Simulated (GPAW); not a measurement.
**A GW run on ZnCl2 in GPAW, with inputs changed**

What do changed inputs do to GW on ZnCl2?

Calculated with GPAW 26.7.0; LDA and many-body steps on it, plane waves.

The database entry behind the starting cell has ideal inner coordinates that were not refined, so it need not match the best structure at ambient conditions.

## Step 1: The structure

The cell holds 3 atoms: 1 Zn and 2 Cl. Cell: a = 3.700 Å, b = 3.700 Å, c = 13.700 Å, α = 90.0°, β = 90.0°, γ = 90.0°. It derives from ZnCl2. Vacuum lies along c.

As a file:

```cif
data_structure
_symmetry_space_group_name_H-M 'P 1'
_symmetry_Int_Tables_number 1
_cell_length_a 3.7000
_cell_length_b 3.7000
_cell_length_c 13.7000
_cell_angle_alpha 90.000
_cell_angle_beta 90.000
_cell_angle_gamma 90.000
_cell_volume 187.55
loop_
_atom_site_label
_atom_site_type_symbol
_atom_site_fract_x
_atom_site_fract_y
_atom_site_fract_z
_atom_site_occupancy
Zn1 Zn 0.50000 0.50000 0.50000 1
Cl2 Cl 0.00000 0.50000 0.59735 1
Cl3 Cl 0.50000 0.00000 0.40265 1
```

## Step 2: Base

This step: GPAW 26.7.0; G0W0 on LDA, plane waves, PAW.

Now the one-shot GW correction: screening in the RPA, then the self-energy of the levels asked for.

Contents of run.py:

```python
import json
import numpy as np
from gpaw.mpi import world
from gpaw.response.g0w0 import G0W0

gw = G0W0('full.gpw',
    filename='gw',
    kpts=[0, 1],
    bands=(11, 15),
    ecut=24,
    nbands=50,
    truncation='2D',
    integrate_gamma='sphere',
    q0_correction=True,
    frequencies={'type': 'nonlinear', 'domega0': 0.15, 'omega2': 15.0},
    eta=0.1,
    nblocksmax=True)
gw.calculate()
res = {mode: {k: v for k, v in r.items() if k != 'sigma_eskwn'}
       for mode, r in gw.all_results.items()}

if world.rank == 0:
    with open('result.json', 'w') as f:
        json.dump(res, f, default=lambda x: x.tolist())
```

On the command line:

```console
> mpirun -n 4 gpaw python run.py
```

Numbers of over 12 decimals in the logs are rounded to 6 here.

What it wrote:

```text
Using integrator: PointIntegrator
NonLinearFrequencyDescriptor(from 0.000 to 37.613 eV, 124 points)
Nonperiodic BCs:  [False False  True]
Using integrator: PointIntegrator
NonLinearFrequencyDescriptor(from 0.000 to 37.613 eV, 124 points)
Nonperiodic BCs:  [False False  True]
Applying analytical 2D correction to W:
    Evaluating Gamma point contribution to W on a 13x13x1 grid
  ___  _ _ _
 |   || | | |
 | | || | | |
 |__ ||_____|
 |___|

BZ k-points: Symmetries present (total): 8

  [... matrices ...]
100 k-points: 10 x 10 x 1 Monkhorst-Pack grid + [1/20,1/20,0.000000]
21 k-points in the irreducible part of the Brillouin zone
       k-points in crystal coordinates                weights
   0:     0.00000000    0.00000000    0.00000000          1/100
   1:     0.10000000    0.00000000    0.00000000          4/100
   2:     0.10000000    0.10000000    0.00000000          4/100
   3:     0.20000000    0.00000000    0.00000000          4/100
   4:     0.20000000    0.10000000    0.00000000          8/100
   5:     0.20000000    0.20000000    0.00000000          4/100
   6:     0.30000000    0.00000000    0.00000000          4/100
   7:     0.30000000    0.10000000    0.00000000          8/100
   8:     0.30000000    0.20000000    0.00000000          8/100
   9:     0.30000000    0.30000000    0.00000000          4/100
          ...
  20:     0.50000000    0.50000000    0.00000000          1/100

Distributing spins, k-points and bands (1 x 2 x 4) over 1 process
Number of blocks: 4

Quasi particle states:
k-points (IBZ indices): [0, 1]
Band range: (11, 15)
  [... matrices ...]
Computational parameters:
Plane wave cut-off: 24 eV
Number of bands: 50
Coulomb cutoff: 2D
Broadening: 0.1 eV

fxc modes: GW
Kernel: RPA
Using full-frequency real axis integration
Summing all q:

Calculating screened Coulomb potential
2D Coulomb truncation
NonLinearFrequencyDescriptor(from 0.000 to 37.613 eV, 124 points)
Removing empty qpoint cache files...

Calculating chi0 body with:
    Ground state adapter containing:
    Number of spins: 1
    Number of kpoints: 100
    Number of irreducible kpoints: 21
    Number of completely occupied states: 13
    Number of partially occupied states: 13
    Occupied states memory: 6.998291015625 M / cpu

    Linear response parametrization:
    q_c: [1.3877787807814457e-17, 1.3877787807814457e-17, 0.0]
    Number of frequency points: 124
    Planewave cutoff: 24.0
    Number of bands: 50
    Number of planewaves: 59
    Broadening (eta): 0.1
    comm.size: 4
    kncomm.size: 1
    blockcomm.size: 4

    Memory estimate of potentially large arrays:
        chi0_wGG: 1.646591 M / cpu
Integrating chi0 body.

Symmetries of q_c:
    Direct symmetries (Uq -> q): 8
    Indirect symmetries (TUq -> q): 8
In total 16 allowed symmetries.

  [... matrices ...]
21 groups of equivalent kpoints. 79.0% reduction.

Integral kind: spectral function
Integrating chi0 head and wings.

Symmetries of q_c:
    Direct symmetries (Uq -> q): 8
    Indirect symmetries (TUq -> q): 8
In total 16 allowed symmetries.

  [... matrices ...]
21 groups of equivalent kpoints. 79.0% reduction.

Integral kind: spectral function wings
357.917054s |

Calculating chi0 body with:
    Ground state adapter containing:
    Number of spins: 1
    Number of kpoints: 100
    Number of irreducible kpoints: 21
    Number of completely occupied states: 13
    Number of partially occupied states: 13
[... the further q-points ...]

Results:
f:      Occupation numbers
eps:     KS-eigenvalues [eV]
vxc:     KS vxc [eV]
exx:     Exact exchange [eV]
sigma:   Self-energies [eV]
dsigma:  Self-energy derivatives
Z:       Renormalization factors
qp:      QP-energies [eV]

k-point 0 (0): (0.000, 0.000, 0.000)                GW
band       f     eps     vxc     exx   sigma  dsigma       Z      qp
                                                                   GW
  11   1.000  -4.823 -19.532 -24.039   2.566  -0.231   0.812  -6.399
  12   1.000  -4.823 -19.532 -24.039   2.566  -0.231   0.812  -6.399
  13   0.000  -0.703 -13.293  -8.584  -1.978  -0.163   0.860   1.645
  14   0.000   0.948 -10.699  -6.083  -2.113  -0.161   0.862   3.104

k-point 1 (1): (0.100, 0.000, 0.000)                GW
band       f     eps     vxc     exx   sigma  dsigma       Z      qp
                                                                   GW
  11   1.000  -4.969 -19.089 -23.635   2.567  -0.234   0.811  -6.574
  12   1.000  -4.822 -19.450 -23.954   2.573  -0.232   0.812  -6.390
  13   0.000  -0.492 -13.554  -8.767  -1.976  -0.168   0.856   1.915
  14   0.000   1.206 -10.852  -6.216  -2.120  -0.163   0.860   3.370
```

Elapsed: 3.7 min, on 4 MPI ranks of Arm Neoverse V1, shared host; peak memory 3 GiB; 15 min of CPU time.

Numbers from this step:

```
G0W0 gap on the points computed              : 8.035 eV
least direct G0W0 gap on the computed points : 8.044 eV
Z at the valence top                         : 0.8119
Z at the conduction bottom                   : 0.8597
starting gap on the mesh                     : 4.119 eV
k of the valence top                         : 0.1, 0, 0
k of the conduction bottom                   : 0, 0, 0
```

The gap on the mesh goes from 4.12 eV to 8.04 eV, a correction of +3.92 eV.

## Step 3: Point outside the list

Changes to run.py since step 2:

```diff
@@ -7,6 +7,6 @@
     filename='gw',
-    kpts=[0, 1],
+    kpts=[26],
     bands=(11, 15),
-    ecut=24,
-    nbands=50,
+    ecut=32,
+    nbands=77,
     truncation='2D',
```

On the command line:

```console
> mpirun -n 4 gpaw python run.py
```

What it wrote:

```text
Using integrator: PointIntegrator
NonLinearFrequencyDescriptor(from 0.000 to 47.511 eV, 138 points)
Nonperiodic BCs:  [False False  True]
Using integrator: PointIntegrator
NonLinearFrequencyDescriptor(from 0.000 to 47.511 eV, 138 points)
Nonperiodic BCs:  [False False  True]
Applying analytical 2D correction to W:
    Evaluating Gamma point contribution to W on a 13x13x1 grid
  ___  _ _ _
 |   || | | |
 | | || | | |
 |__ ||_____|
 |___|

--- the script ended with ---
IndexError: index 26 is out of bounds for axis 0 with size 21
```

Elapsed: 13 s, on 4 MPI ranks; peak memory 0.81 GiB.

The run stopped with an error after 13 s.

The program's words: IndexError: index 26 is out of bounds for axis 0 with size 21

The fault put into this input: point outside the list.

## Step 4: The runs together

Times are wall times on 4 MPI ranks of Arm Neoverse V1, shared host, good to a factor of about two.

```csv
run,mesh,bands,screening cutoff (eV),DFT gap (eV),gap on the mesh (eV),direct (eV),time
base,10×10×1,50,24,4.119,8.035,8.044,3.7 min
```

## Step 5: Results

| Property | Result |
| --- | --- |
| base | 8.035 eV |
| known limits | not at the basis limit; d shell near the gap, gap tends to lie low |

**Reading.** Bands and cutoff are finite, so the gap is not at the basis limit. The miss can reach some tenths of an eV and take either sign; the mesh is an error of its own. These stock PAW sets were not made for GW. In the G0W0 run levels were corrected at 2 k points alone, so a gap called «on the mesh» is the least over those, and an edge elsewhere would be missed. Mesh or cutoff lie under what a gap needs, so these runs test behaviour and cost; their gaps are not to be quoted. A d shell, filled or nearly so, lies near the gap. One-shot GW converges very slowly in bands there, not always from below, and on a semilocal start the gap tends to come out low; starts rich in exact exchange can overshoot instead.

[Paths, hosts, dates, memory and timing lines, banners, echoed tables and standing remarks are left out of the program output.]

[Logs are printed without paths, hosts, clocks, repeated set-up lines and the standing remarks that a program may print on its own settings, such as how far it seeks lower states.]

[Runs of the session that timed out or met a known fault of the program may be left out.]

[Hosts, paths, dates, database ids (printed as entryN), source tags and the programs' standing remarks are cut or masked in the printed files.]
